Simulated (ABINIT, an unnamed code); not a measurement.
# A GW chain in ABINIT: Ag3SI (Pm-3m)

Wanted: ground state, empty states, screening and self-energy for Ag3SI (Pm-3m).

Method: PBEsol and many-body steps on it, plane waves, in ABINIT 10.8.3.

This is a report of a sequence of runs, with most program output left out.

### Step 1. Set-up

It takes space group Pm-3m (No. 221, cubic). Conventional cell: a = 4.890 Å, b = 4.890 Å, c = 4.890 Å, α = 90.00°, β = 90.00°, γ = 90.00°. Ag has 2 S at 2.45 Å and 4 I at 3.46 Å and 8 Ag at 3.46 Å nearest. S has 6 Ag at 2.45 Å nearest. Nearest to I lie 12 Ag at 3.46 Å. Farther neighbours and most contacts between anions are not listed.

As a file:

```cif
data_structure
_symmetry_space_group_name_H-M 'Pm-3m'
_symmetry_Int_Tables_number 221
_cell_length_a 4.8900
_cell_length_b 4.8900
_cell_length_c 4.8900
_cell_angle_alpha 90.000
_cell_angle_beta 90.000
_cell_angle_gamma 90.000
_cell_volume 116.93
loop_
_atom_site_label
_atom_site_type_symbol
_atom_site_symmetry_multiplicity
_atom_site_Wyckoff_symbol
_atom_site_fract_x
_atom_site_fract_y
_atom_site_fract_z
_atom_site_occupancy
Ag1 Ag 3 c 0.50000 0.50000 0.00000 1
S1 S 1 b 0.50000 0.50000 0.50000 1
I1 I 1 a 0.00000 0.00000 0.00000 1
```

The cell and positions come from the Crystallography Open Database and are kept as given unless a step says otherwise. Spin-orbit coupling is left out unless a step names it.

### Step 2. Ground state

This step: ABINIT 10.8.3; DFT, PBEsol, plane waves, norm-conserving pseudopotentials.

The ground-state density comes first.

Input file run.abi:

```
acell 3*1.0 Angstrom
rprim 
  4.890000000000 0.000000000000 0.000000000000
  0.000000000000 4.890000000000 0.000000000000
  0.000000000000 0.000000000000 4.890000000000
ntypat 3
znucl 47 16 53
natom 5
typat 1 1 1 2 3
xred 
  0.500000000000 0.500000000000 0.000000000000
  0.000000000000 0.500000000000 0.500000000000
  0.500000000000 0.000000000000 0.500000000000
  0.500000000000 0.500000000000 0.500000000000
  0.000000000000 0.000000000000 0.000000000000
pp_dirpath "pseudos"
pseudos "Ag.upf, S.upf, I.upf"
ecut 37
ngkpt 4 4 4
nshiftk 1
shiftk 0 0 0
kptopt 1
chksymbreak 0
nband 41
occopt 1
tolvrs 1e-10
nstep 60
prtwf 0
optforces 0
optstress 0
indata_prefix "in"
outdata_prefix "out"
tmpdata_prefix "tmp"
```

The run is started by

```console
$ OMP_NUM_THREADS=1 mpirun -n 4 abinit run.abi > log
```

It took 49 s on 4 MPI ranks of Intel Xeon 6975P-C (Granite Rapids), shared host; peak memory 0.47 GiB.

This step gave:

```yaml
total_energy: -13297.0789 eV
gap: 0.6743 eV
k_of_the_valence_top: 0.5, 0.5, 0
k_of_the_conduction_bottom: 0, 0, 0
least_direct_gap: 0.9045 eV
```

The gap is indirect, with the least direct gap 0.23 eV higher.

### Step 3. Bands along the symmetry lines

The cheap functional maps the bands first; the places of the edges decide which points the dearer methods must see.

Input file run.abi:

```
acell 3*1.0 Angstrom
rprim 
  4.890000000000 0.000000000000 0.000000000000
  0.000000000000 4.890000000000 0.000000000000
  0.000000000000 0.000000000000 4.890000000000
ntypat 3
znucl 47 16 53
natom 5
typat 1 1 1 2 3
xred 
  0.500000000000 0.500000000000 0.000000000000
  0.000000000000 0.500000000000 0.500000000000
  0.500000000000 0.000000000000 0.500000000000
  0.500000000000 0.500000000000 0.500000000000
  0.000000000000 0.000000000000 0.000000000000
pp_dirpath "pseudos"
pseudos "Ag.upf, S.upf, I.upf"
ecut 37
iscf -2
irdden 1
kptopt 0
nkpt 50
kpt 
  0.00000000 0.00000000 0.00000000
  0.00000000 0.06250000 0.00000000
  0.00000000 0.12500000 0.00000000
  0.00000000 0.18750000 0.00000000
  0.00000000 0.25000000 0.00000000
  0.00000000 0.31250000 0.00000000
  0.00000000 0.37500000 0.00000000
  0.00000000 0.43750000 0.00000000
  0.00000000 0.50000000 0.00000000
  0.06250000 0.50000000 0.00000000
  0.12500000 0.50000000 0.00000000
  0.18750000 0.50000000 0.00000000
  0.25000000 0.50000000 0.00000000
  0.31250000 0.50000000 0.00000000
  0.37500000 0.50000000 0.00000000
  0.43750000 0.50000000 0.00000000
  0.50000000 0.50000000 0.00000000
  0.43750000 0.43750000 0.00000000
  0.37500000 0.37500000 0.00000000
  0.31250000 0.31250000 0.00000000
  0.25000000 0.25000000 0.00000000
  0.18750000 0.18750000 0.00000000
  0.12500000 0.12500000 0.00000000
  0.06250000 0.06250000 0.00000000
  0.00000000 0.00000000 0.00000000
  0.06250000 0.06250000 0.06250000
  0.12500000 0.12500000 0.12500000
  0.18750000 0.18750000 0.18750000
  0.25000000 0.25000000 0.25000000
  0.31250000 0.31250000 0.31250000
  0.37500000 0.37500000 0.37500000
  0.43750000 0.43750000 0.43750000
  0.50000000 0.50000000 0.50000000
  0.43750000 0.50000000 0.43750000
  0.37500000 0.50000000 0.37500000
  0.31250000 0.50000000 0.31250000
  0.25000000 0.50000000 0.25000000
  0.18750000 0.50000000 0.18750000
  0.12500000 0.50000000 0.12500000
  0.06250000 0.50000000 0.06250000
  0.00000000 0.50000000 0.00000000
  0.50000000 0.50000000 0.50000000
  0.50000000 0.50000000 0.43750000
  0.50000000 0.50000000 0.37500000
  0.50000000 0.50000000 0.31250000
  0.50000000 0.50000000 0.25000000
  0.50000000 0.50000000 0.18750000
  0.50000000 0.50000000 0.12500000
  0.50000000 0.50000000 0.06250000
  0.50000000 0.50000000 0.00000000
istwfk *1
nband 42
nbdbuf 2
tolwfr 1e-08
nstep 40
prtwf 0
prtvol 0
indata_prefix "in"
outdata_prefix "out"
tmpdata_prefix "tmp"
```

It took 99 s on 4 MPI ranks; peak memory 0.62 GiB; 6.6 min of CPU time.

Numbers from this step:

```yaml
gap: 0.6743 eV
k_of_the_valence_top: 0.5, 0.5, 0
k_of_the_conduction_bottom: 0, 0, 0
least_direct_gap: 0.9045 eV
```

The gap is 0.674 eV, as in the run before at this level.

Electronic bands along the path, in eV, zero at the top of the highest filled band:

```csv
point,band 32,band 33,band 34,band 35,band 36,band 37,band 38,band 39
Γ,-2.85,-1.69,-1.69,-1.69,0.67,1.96,1.96,7.60
halfway,-2.51,-1.73,-1.43,-1.43,2.00,2.17,3.04,5.53
X,-2.11,-1.74,-1.24,-1.24,2.54,3.25,4.29,4.40
halfway,-1.77,-1.00,-0.71,-0.57,1.76,3.11,4.00,4.96
M,-1.46,-0.75,0.00,0.00,0.90,1.86,4.52,4.52
halfway,-2.12,-1.21,-1.17,-0.77,2.03,2.89,3.59,4.77
Γ,-2.85,-1.69,-1.69,-1.69,0.67,1.96,1.96,7.60
halfway,-2.34,-0.93,-0.93,-0.40,3.11,3.44,3.44,3.89
R,-2.92,-1.07,-1.07,-1.07,4.89,4.89,4.89,5.29
halfway,-1.92,-1.33,-0.44,-0.26,2.68,3.28,3.48,4.54
X,-2.11,-1.74,-1.24,-1.24,2.54,3.25,4.29,4.40
jump to R,-2.92,-1.07,-1.07,-1.07,4.89,4.89,4.89,5.29
halfway,-1.91,-1.23,-0.53,-0.53,2.63,3.47,4.49,4.49
M,-1.46,-0.75,0.00,0.00,0.90,1.86,4.52,4.52
```

### Step 4. Empty states on the mesh, 2×2×2 mesh, 100 bands

The sums over transitions need many empty states on a uniform mesh; this step solves for them.

Input file run.abi:

```
acell 3*1.0 Angstrom
rprim 
  4.890000000000 0.000000000000 0.000000000000
  0.000000000000 4.890000000000 0.000000000000
  0.000000000000 0.000000000000 4.890000000000
ntypat 3
znucl 47 16 53
natom 5
typat 1 1 1 2 3
xred 
  0.500000000000 0.500000000000 0.000000000000
  0.000000000000 0.500000000000 0.500000000000
  0.500000000000 0.000000000000 0.500000000000
  0.500000000000 0.500000000000 0.500000000000
  0.000000000000 0.000000000000 0.000000000000
pp_dirpath "pseudos"
pseudos "Ag.upf, S.upf, I.upf"
ecut 37
ngkpt 2 2 2
nshiftk 1
shiftk 0 0 0
kptopt 1
chksymbreak 0
iscf -2
irdden 1
istwfk *1
nband 100
nbdbuf 8
tolwfr 1e-09
nstep 60
prtvol 0
indata_prefix "in"
outdata_prefix "out"
tmpdata_prefix "tmp"
```

Elapsed: 23 s, on 4 MPI ranks; peak memory 0.43 GiB.

Numbers from this step:

* gap: 0.6743 eV
* k of the valence top: 0.5, 0.5, 0
* k of the conduction bottom: 0, 0, 0
* least direct gap: 0.9045 eV
* k points computed: 4
* lowest point of the top converged band, above the valence top: 29.79 eV

On this mesh the gap is 0.674 eV.

### Step 5. Screening, 2×2×2 mesh, 92 bands, screening to 98 eV

The RPA dielectric matrix is built and inverted for each q.

This step: RPA screening on PBEsol, plane waves, norm-conserving pseudopotentials.

run.abi, as its differences from that of step 4:

```diff
@@ -23,10 +23,11 @@
 chksymbreak 0
-iscf -2
-irdden 1
 istwfk *1
-nband 100
-nbdbuf 8
-tolwfr 1e-09
-nstep 60
-prtvol 0
+occopt 1
+irdwfk 1
+optdriver 3
+nband 92
+ecuteps 3.6
+inclvkb 2
+awtr 1
+symchi 1
 indata_prefix "in"
```

The job ended after 21 s (4 MPI ranks; peak memory 1.2 GiB).

This step gave:

- ε∞ with local fields, on this mesh, along the program's q direction: 22.44
- the same without local fields: 24.02
- plasma frequency: 28.73 eV
- plane waves in the screening matrix: 251

Local fields lower ε∞ by 7 %. On a Γ-centred mesh this coarse the value itself is usually too large, while a short band sum pulls it down.

### Step 6. Self-energy, 2×2×2 mesh, 92 bands, screening to 98 eV

The self-energy is evaluated for the states that the input lists, and the levels follow from it, in one-shot runs by the linearised quasiparticle equation.

This step: G0W0 on PBEsol, plane waves, norm-conserving pseudopotentials.

run.abi, as its differences from that of step 5:

```diff
@@ -26,8 +26,17 @@
 irdwfk 1
-optdriver 3
+optdriver 4
 nband 92
+gwcalctyp 0
+ecutsigx 37
+symsigma 1
+nkptgw 2
+kptgw 
+  0.5000000000 0.5000000000 0.0000000000
+  0.0000000000 0.0000000000 0.0000000000
+bdgw 
+  34 37
+  33 38
 ecuteps 3.6
-inclvkb 2
-awtr 1
-symchi 1
+irdscr 1
+ppmodel 1
 indata_prefix "in"
```

The job ended after 6.3 s (4 MPI ranks; peak memory 1.1 GiB; 24 s of CPU time).

This step gave:

| Property | Result |
| --- | --- |
| G0W0 gap on the points computed | 1.392 eV |
| starting gap on the mesh | 0.6743 eV |
| k of the valence top | 0.5, 0.5, 0 |
| k of the conduction bottom | 0, 0, 0 |
| Z at the valence top | 0.789 |
| Z at the conduction bottom | 0.798 |
| least direct G0W0 gap on the computed points | 1.645 eV |

The gap on the mesh goes from 0.67 eV to 1.39 eV, a correction of +0.72 eV.

Limits: finite bands, cutoff and mesh; d shell near the gap, gap tends to lie low; no spin-orbit coupling; coarse k mesh. v1 is the top filled band, c1 the lowest empty one. Levels before and after the correction, in eV, zero at the valence-band top of each column:

```csv
,conduction bottom,valence top
Kohn-Sham,0.67,0.00
G0W0,1.39,0.00
```

```csv
,level,energy (eV)
Kohn-Sham,(0.5 0.5 0) v2-v1,0.000
Kohn-Sham,(0.5 0.5 0) c1,0.905
Kohn-Sham,(0.5 0.5 0) c2,1.860
Kohn-Sham,Γ v3-v1,-1.690
Kohn-Sham,Γ c1,0.674
Kohn-Sham,Γ c2-c3,1.958
G0W0,(0.5 0.5 0) v2-v1,0.000
G0W0,(0.5 0.5 0) c1,1.645
G0W0,(0.5 0.5 0) c2,2.258
G0W0,Γ v3-v1,-1.870
G0W0,Γ c1,1.392
G0W0,Γ c2-c3,2.720
```

### Step 7. Where the time went

Times are wall times on 4 MPI ranks of Intel Xeon 6975P-C (Granite Rapids), shared host, good to a factor of about two.

```csv
step,time,share,memory (GiB)
ground state,49 s,25 %,0.47
bands along the symmetry lines,99 s,50 %,0.62
empty states on the mesh,23 s,12 %,0.43
screening,21 s,11 %,1.2
self-energy,6.3 s,3 %,1.1
```

### Step 8. Summary of results

```json
{"PBEsol gap": "0.67 eV, indirect", "G0W0 gap on the mesh": "1.39 eV", "GW settings": "2×2×2 mesh, 92 bands, screening to 98 eV, Godby-Needs plasmon pole", "known limits": "not at the basis limit; d shell near the gap, gap tends to lie low; no spin-orbit coupling; coarse k mesh"}
```

What this shows: G0W0 moves the gap on the mesh from 0.67 eV to 1.39 eV (+0.72 eV), with Z of 0.79 and 0.80 at the edges. Local fields lower the RPA ε∞ on this mesh from 24.02 to 22.44; a Γ-centred mesh this coarse tends to raise both, most where the direct gap is narrow, while a short band sum lowers them. Only 2 of the mesh's irreducible points were corrected, so a valley elsewhere could overtake. The dearest step here is «bands along the symmetry lines». Bands and cutoff are finite, so the gap is not at the basis limit. The miss can reach some tenths of an eV and take either sign; the mesh is an error of its own. In the G0W0 run levels were corrected at 2 k points alone, so a gap called «on the mesh» is the least over those, and an edge elsewhere would be missed. The 2×2×2 mesh is coarse for this cell, which bears on the long-range parts of exchange and screening. A d shell, filled or nearly so, lies near the gap. One-shot GW converges very slowly in bands there, not always from below, and on a semilocal start the gap tends to come out low; starts rich in exact exchange can overshoot instead. The many-body steps are scalar-relativistic: spin-orbit coupling is not in them.

[Paths, hosts, dates, memory and timing lines, banners, echoed tables and standing remarks are left out of the program output.]

[Logs are printed without paths, hosts, clocks, repeated set-up lines and the standing remarks that a program may print on its own settings, such as how far it seeks lower states.]

[Runs of the session that timed out or met a known fault of the program may be left out.]

[Hosts, paths, dates, database ids (printed as entryN), source tags and the programs' standing remarks are cut or masked in the printed files.]

[G0W0 gaps are taken among the corrected bands and points alone; a level outside them can change the order at an edge.]

[Where the unnamed code stands beside ABINIT at settings called matched, ABINIT's density can come from a denser mesh and the files from another edition; pairs whose starting gaps differed by over 0.03 eV were left out, so agreement reads better than it is.]
